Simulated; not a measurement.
## Cu (Fm-3m, 1 atom in the cell): converging a phonon calculation

Wanted: convergence of the phonons of Cu (Fm-3m, 1 atom in the cell) against cost.

Main program and level: unnamed code; DFT PBEsol, scalar-relativistic, plane waves, PAW.

Report form: the programs' logs are mostly left out.

## 1. The structure

Symmetry: Fm-3m, No. 225, cubic system. The conventional cell has a = 3.563 Å, b = 3.563 Å, c = 3.563 Å, α = 90.00°, β = 90.00°, γ = 90.00°. Nearest to Cu lie 12 Cu at 2.52 Å.

## 2. Tight relaxation

Phonons need a cell at rest on their own settings, so the relaxation is repeated with tight tolerances on forces and stress, using the mesh and the filling of the phonon run that follows.

Contents of input.yaml:

```yaml
crystal:
  lattice:
    - [0.0, 1.7816860089, 1.7816860089]
    - [1.7816860089, 0.0, 1.7816860089]
    - [1.7816860089, 1.7816860089, 0.0]
  atoms:
    - { symbol: Cu, position: [0.0, 0.0, 0.0] }
kpoints:
  mp_grid: { grid: [24, 24, 24] }
hamiltonian:
  xc: pbesol
scf:
  occupations: { method: methfessel_paxton, width: 0.2 }
output:
  forces: true
  stress: true
  eigenvalues: true
relax:
  adjacent_minimum: "off"
  f_tol: 0.001
  max_steps: 60
  cell: { stress_tol: 0.01 }
```

On the command line:

```
$ dft run input.yaml --threads 4 --pin off --max-ram 7168MiB --backend cpu --events-out ev --progress --plain --runs-dir out
```

It took 4.6 s on 4 threads of Arm Neoverse V1, shared host; peak memory 0.38 GiB.

Little changed from the start: no atom moved by 0.005 Å and no cell edge by 0.1 %.

Numbers from this step:

```yaml
pressure: -0.001172 GPa
volume_per_atom: 11.32 Å³
gap_on_the_k_mesh: 0 eV
```

The forces vanish by symmetry and the pressure is -0.001 GPa, within the tolerances set. The cell now holds 11.32 Å³/atom.

## 3. Another q mesh, q mesh 2×2×2

The q mesh is changed to 2×2×2, to see how far the force constants must reach.

input.yaml, the sections that differ from step 2:

```yaml
crystal:
  lattice:
    - [0.0, 1.78193279, 1.78193279]
    - [1.78193279, 0.0, 1.78193279]
    - [1.78193279, 1.78193279, 0.0]
  atoms:
    - { symbol: Cu, position: [0.0, 0.0, 0.0] }
output:
  eigenvalues: true
phonons:
  method: dfpt
  qmesh: [2, 2, 2]
  temperatures: { t_max: 1000, t_step: 50 }
  qpath:
    path:
      - [[0.0, 0.0, 0.0], [0.5, 0.0, 0.5], [0.625, 0.25, 0.625]]
      - [[0.375, 0.375, 0.75], [0.0, 0.0, 0.0], [0.5, 0.5, 0.5], [0.5, 0.25, 0.75], [0.5, 0.0, 0.5]]
    npoints: 10
# kpoints, hamiltonian, scf: as in step 2
# relax: removed
```

The job ended after 37 s (4 threads; peak memory 1.8 GiB; 2.3 min of CPU time).

This step gave:

* sum-rule residual before enforcement: 1.72e-5 eV/Å²
* lowest frequency on the path: 0 cm⁻¹
* highest frequency on the path or at a solved wavevector: 262.4 cm⁻¹
* mean frequency: 174.1 cm⁻¹
* lowest mode on the q mesh (acoustic modes at Γ apart): 121.0 cm⁻¹

Frequencies (cm⁻¹) solved at each irreducible wavevector; negative means imaginary. Frequencies by wavevector, by row:

```tsv
q in reciprocal lattice units	star	mode 1	mode 2	mode 3
0 0 0	1	0	0	0
0 0 -0.5	4	121	121	262.4
0 -0.5 -0.5	3	181.2	181.2	258.3
```

Interpolated from a 2×2×2 q mesh, rough between the solved points. Phonon branches along the path, in cm⁻¹:

```tsv
point	branch 1	branch 2	branch 3
Γ	0	0	0
halfway	128	128	182
X	181	181	258
halfway	177	191	253
U	165	213	238
jump to K	165	213	238
halfway	93	142	199
Γ	0	0	0
halfway	86	86	186
L	121	121	262
halfway	146	179	248
W	181	223	223
halfway	181	194	248
X	181	181	258
```

On this path the spectrum ends at 262 cm⁻¹ (at L). No branch goes imaginary on this path.

## 4. Another q mesh, q mesh 3×3×3

The q mesh is changed to 3×3×3, to see how far the force constants must reach.

input.yaml, as its differences from that of step 3:

```diff
@@ -17,3 +17,3 @@
   method: dfpt
-  qmesh: [2, 2, 2]
+  qmesh: [3, 3, 3]
   temperatures: { t_max: 1000, t_step: 50 }
```

Run time: 1.9 min. Hardware: 4 threads; peak memory 3.2 GiB; 7.2 min of CPU time.

This step gave:

```yaml
highest_frequency_on_the_path_or_at_a_solved_wavevector: 265.3 cm⁻¹
mean_frequency: 174.2 cm⁻¹
debye_temperature_second_moment: 337 K
logarithmic_mean_frequency: 165.9 cm⁻¹
lowest_mode_on_the_q_mesh_acoustic_modes_at_gamma_apart: 104.9 cm⁻¹
zero_point_energy_per_atom: 32.4 meV
heat_capacity_at_300_k: 23.44 J/(mol atoms K)
vibrational_entropy_at_300_k: 31.41 J/(mol atoms K)
```

Frequencies (cm⁻¹) solved at each irreducible wavevector; negative means imaginary. Frequencies by wavevector, by row:

```tsv
q in reciprocal lattice units	star	mode 1	mode 2	mode 3
0 0 0	1	0	0	0
0 0 0.3333	8	104.9	104.9	232.3
0 0.3333 0.3333	6	157.7	157.7	230.5
0 0.3333 -0.3333	12	150.7	219.8	221.1
```

## 5. Another k mesh, k-mesh 8×8×8

The k mesh is changed to 8×8×8 on a small fixed q mesh, to find the coarsest that serves.

input.yaml, as its differences from that of step 4:

```diff
@@ -8,3 +8,3 @@
 kpoints:
-  mp_grid: { grid: [24, 24, 24] }
+  mp_grid: { grid: [8, 8, 8] }
 hamiltonian:
@@ -17,3 +17,3 @@
   method: dfpt
-  qmesh: [3, 3, 3]
+  qmesh: [2, 2, 2]
   temperatures: { t_max: 1000, t_step: 50 }
```

Run time: 2.6 s. Hardware: 4 threads; peak memory 0.39 GiB; 8.2 s of CPU time.

The run finished; it serves as a test, and its numbers are not taken as the result.

## 6. Another k mesh, k-mesh 12×12×12

The k mesh is changed to 12×12×12 on a small fixed q mesh, to find the coarsest that serves.

input.yaml, as its differences from that of step 5:

```diff
@@ -8,3 +8,3 @@
 kpoints:
-  mp_grid: { grid: [8, 8, 8] }
+  mp_grid: { grid: [12, 12, 12] }
 hamiltonian:
```

Run time: 5.9 s. Hardware: 4 threads; peak memory 0.49 GiB.

The run finished; it serves as a test, and its numbers are not taken as the result.

## 7. Another k mesh, k-mesh 18×18×18

The k mesh is changed to 18×18×18 on a small fixed q mesh, to find the coarsest that serves.

input.yaml, as its differences from that of step 6:

```diff
@@ -8,3 +8,3 @@
 kpoints:
-  mp_grid: { grid: [12, 12, 12] }
+  mp_grid: { grid: [18, 18, 18] }
 hamiltonian:
```

Run time: 17 s. Hardware: 4 threads; peak memory 0.92 GiB.

Frequencies (cm⁻¹) solved at each irreducible wavevector; negative means imaginary. Frequencies by wavevector, by row:

```tsv
q in reciprocal lattice units	star	mode 1	mode 2	mode 3
0 0 0	1	0	0	0
0 0 -0.5	4	120.6	120.6	261.9
0 -0.5 -0.5	3	180.5	180.5	258.1
```

Against step 3 (now k-mesh 18×18×18), the highest frequency on the path or at a solved wavevector stays at 262 cm⁻¹. The highest frequency on the path or at a solved wavevector moves by under 1 % between these two settings.

## 8. Another k mesh, k-mesh 24×24×24

The k mesh is changed to 24×24×24 on a small fixed q mesh, to find the coarsest that serves.

input.yaml, as its differences from that of step 7:

```diff
@@ -8,3 +8,3 @@
 kpoints:
-  mp_grid: { grid: [18, 18, 18] }
+  mp_grid: { grid: [24, 24, 24] }
 hamiltonian:
```

Wall time 39 s (4 threads); peak memory 1.7 GiB.

## 9. Another k mesh, k-mesh 36×36×36

The k mesh is changed to 36×36×36 on a small fixed q mesh, to find the coarsest that serves.

input.yaml, as its differences from that of step 8:

```diff
@@ -8,3 +8,3 @@
 kpoints:
-  mp_grid: { grid: [24, 24, 24] }
+  mp_grid: { grid: [36, 36, 36] }
 hamiltonian:
```

Run time: 2.7 min. Hardware: 4 threads; peak memory 3.7 GiB; 9.9 min of CPU time.

## 10. The series together

Times are for 4 threads of Arm Neoverse V1, shared host. The runs compared:

```tsv
no.	k-mesh	lowest mode on the q mesh (acoustic modes at Γ apart) (cm⁻¹)	highest frequency on the path or at a solved wavevector (cm⁻¹)	time	memory (GiB)
1	18×18×18	120.6	261.9	17 s	0.92
2	24×24×24	121.0	262.4	39 s	1.7
3	36×36×36	121.9	263.1	2.7 min	3.7
```

The runs together. Phonon density of states against wavenumber; read off at these points; values in 1/cm⁻¹/cell:

```tsv
wavenumber (cm⁻¹)	18×18×18	24×24×24	36×36×36
2	0	0	0
12	6.0e-5	6.0e-5	6.0e-5
22	2.6e-4	2.6e-4	2.5e-4
28	4.1e-4	4.1e-4	4.0e-4
38	7.8e-4	7.7e-4	7.5e-4
48	0.00128	0.00127	0.00125
58	0.00194	0.00193	0.00189
68	0.00279	0.00276	0.00271
72	0.0033	0.00327	0.0032
82	0.0045	0.00446	0.00437
92	0.00609	0.00602	0.0059
102	0.0082	0.0081	0.00794
112	0.0114	0.0112	0.0109
118	0.0141	0.0138	0.0133
128	0.0191	0.0190	0.0190
138	0.0201	0.0200	0.0200
148	0.0211	0.021	0.0211
152	0.0216	0.0215	0.0216
162	0.0226	0.0225	0.0226
172	0.0235	0.0234	0.0235
178	0.0239	0.024	0.0240
182	0.0145	0.0157	0.0162
192	0.0142	0.0143	0.0143
198	0.0140	0.0140	0.0141
208	0.0131	0.0132	0.0132
218	0.0110	0.0112	0.0113
228	0.0161	0.0149	0.0140
238	0.0306	0.0304	0.0301
242	0.0305	0.0312	0.0317
252	0.0129	0.0133	0.0136
262	7.2e-4	0.0011	0.00163
```

The runs together, line C_V. C_V against temperature; values in J/mol-atom/K:

```tsv
temperature (K)	18×18×18	24×24×24	36×36×36
0	0	0	0
50	5.56	5.53	5.49
100	15.2	15.2	15.1
150	19.7	19.7	19.7
200	21.8	21.8	21.7
250	22.8	22.8	22.8
300	23.4	23.4	23.4
350	23.8	23.8	23.8
400	24.1	24.1	24.1
450	24.3	24.3	24.3
500	24.4	24.4	24.4
550	24.5	24.5	24.5
600	24.6	24.6	24.6
650	24.6	24.6	24.6
700	24.7	24.7	24.7
750	24.7	24.7	24.7
800	24.7	24.7	24.7
850	24.7	24.7	24.7
900	24.8	24.8	24.8
950	24.8	24.8	24.8
1000	24.8	24.8	24.8
```

## 11. Another cutoff, cutoff 170 eV

The cutoff is set to 170 eV on a small fixed q mesh.

input.yaml, as its differences from that of step 9:

```diff
@@ -8,3 +8,3 @@
 kpoints:
-  mp_grid: { grid: [36, 36, 36] }
+  mp_grid: { grid: [24, 24, 24] }
 hamiltonian:
@@ -24 +24,3 @@
     npoints: 10
+basis:
+  ecutwfc: 170
```

Run time: 13 s. Hardware: 4 threads; peak memory 1.1 GiB; 38 s of CPU time.

The run finished; it serves as a test, and its numbers are not taken as the result.

## 12. Another cutoff, cutoff 230 eV

The cutoff is set to 230 eV on a small fixed q mesh.

input.yaml, as its differences from that of step 11:

```diff
@@ -25,2 +25,2 @@
 basis:
-  ecutwfc: 170
+  ecutwfc: 230
```

It took 29 s on 4 threads; peak memory 1.3 GiB.

The run finished; it serves as a test, and its numbers are not taken as the result.

## 13. Another cutoff, cutoff 290 eV

The cutoff is set to 290 eV on a small fixed q mesh.

input.yaml, as its differences from that of step 12:

```diff
@@ -25,2 +25,2 @@
 basis:
-  ecutwfc: 230
+  ecutwfc: 290
```

Wall time 31 s (4 threads); peak memory 1.4 GiB.

The run finished; it serves as a test, and its numbers are not taken as the result.

## 14. Another cutoff, cutoff 360 eV

The cutoff is set to 360 eV on a small fixed q mesh.

input.yaml, as its differences from that of step 13:

```diff
@@ -25,2 +25,2 @@
 basis:
-  ecutwfc: 290
+  ecutwfc: 360
```

The job ended after 33 s (4 threads; peak memory 1.6 GiB; 2 min of CPU time).

Frequencies (cm⁻¹) solved at each irreducible wavevector; negative means imaginary. Frequencies by wavevector, by row:

```tsv
q in reciprocal lattice units	star	mode 1	mode 2	mode 3
0 0 0	1	0	0	0
0 0 -0.5	4	121.6	121.6	264.1
0 -0.5 -0.5	3	182.3	182.3	260.1
```

Against step 3 (now cutoff 360 eV), the highest frequency on the path or at a solved wavevector goes from 262 to 264 cm⁻¹.

## 15. Another cutoff, cutoff 550 eV

The cutoff is set to 550 eV on a small fixed q mesh.

input.yaml, as its differences from that of step 14:

```diff
@@ -25,2 +25,2 @@
 basis:
-  ecutwfc: 360
+  ecutwfc: 550
```

Wall time 46 s (4 threads); peak memory 2.2 GiB.

Frequencies (cm⁻¹) solved at each irreducible wavevector; negative means imaginary. Frequencies by wavevector, by row:

```tsv
q in reciprocal lattice units	star	mode 1	mode 2	mode 3
0 0 0	1	0	0	0
0 0 -0.5	4	120.9	120.9	262.2
0 -0.5 -0.5	3	181	181	258
```

Against step 3 (now cutoff 550 eV), the highest frequency on the path or at a solved wavevector stays at 262 cm⁻¹. The highest frequency on the path or at a solved wavevector moves by under 1 % between these two settings.

## 16. Results

- mean frequency, q mesh 2×2×2: 174 cm⁻¹
- mean frequency, q mesh 3×3×3: 174 cm⁻¹
- lowest mode on the q mesh (acoustic modes at Γ apart), k-mesh 8×8×8: 122 cm⁻¹
- lowest mode on the q mesh (acoustic modes at Γ apart), k-mesh 12×12×12: 124 cm⁻¹
- lowest mode on the q mesh (acoustic modes at Γ apart), k-mesh 18×18×18: 121 cm⁻¹
- lowest mode on the q mesh (acoustic modes at Γ apart), k-mesh 24×24×24: 121 cm⁻¹
- lowest mode on the q mesh (acoustic modes at Γ apart), k-mesh 36×36×36: 122 cm⁻¹
- lowest mode on the q mesh (acoustic modes at Γ apart), cutoff 170 eV: 219 cm⁻¹
- lowest mode on the q mesh (acoustic modes at Γ apart), cutoff 230 eV: -32.4 cm⁻¹
- lowest mode on the q mesh (acoustic modes at Γ apart), cutoff 290 eV: 113 cm⁻¹
- lowest mode on the q mesh (acoustic modes at Γ apart), cutoff 360 eV: 122 cm⁻¹
- lowest mode on the q mesh (acoustic modes at Γ apart), cutoff 550 eV: 121 cm⁻¹

Over the whole q mesh series, coarse runs included, the mean frequency runs from 174.1 to 174.2 cm⁻¹; from 2×2×2 on it stays within 0.1 cm⁻¹ of the finest run (3×3×3), against a tolerance of 1.7. Over the whole k mesh series, coarse runs included, the lowest mode on the q mesh (acoustic modes at Γ apart) runs from 120.6 to 124.2 cm⁻¹; from 12×12×12 on all solved modes stay within 2.3 cm⁻¹ of the finest run (36×36×36), against a tolerance of 2.6. Over the whole cutoff series, coarse runs included, the lowest mode on the q mesh (acoustic modes at Γ apart) runs from -32.4 to 218.8 cm⁻¹; from 360 eV on all solved modes stay within 2.0 cm⁻¹ of the finest run (550 eV), against a tolerance of 2.6. All runs share the cell relaxed at the base settings, which is not exactly at rest under another k mesh or cutoff. With no gap, or one that is small against the smearing, the frequencies hang on the k mesh and the smearing, most of all near Kohn anomalies. These are harmonic frequencies at zero temperature: anharmonic shifts, linewidths and thermal expansion are left out.

[Logs are printed without paths, hosts, clocks, repeated set-up lines and the standing remarks that a program may print on its own settings, such as how far it seeks lower states.]

[Hosts, paths, dates, database ids (printed as entryN), source tags and the programs' standing remarks are cut or masked in the printed files.]
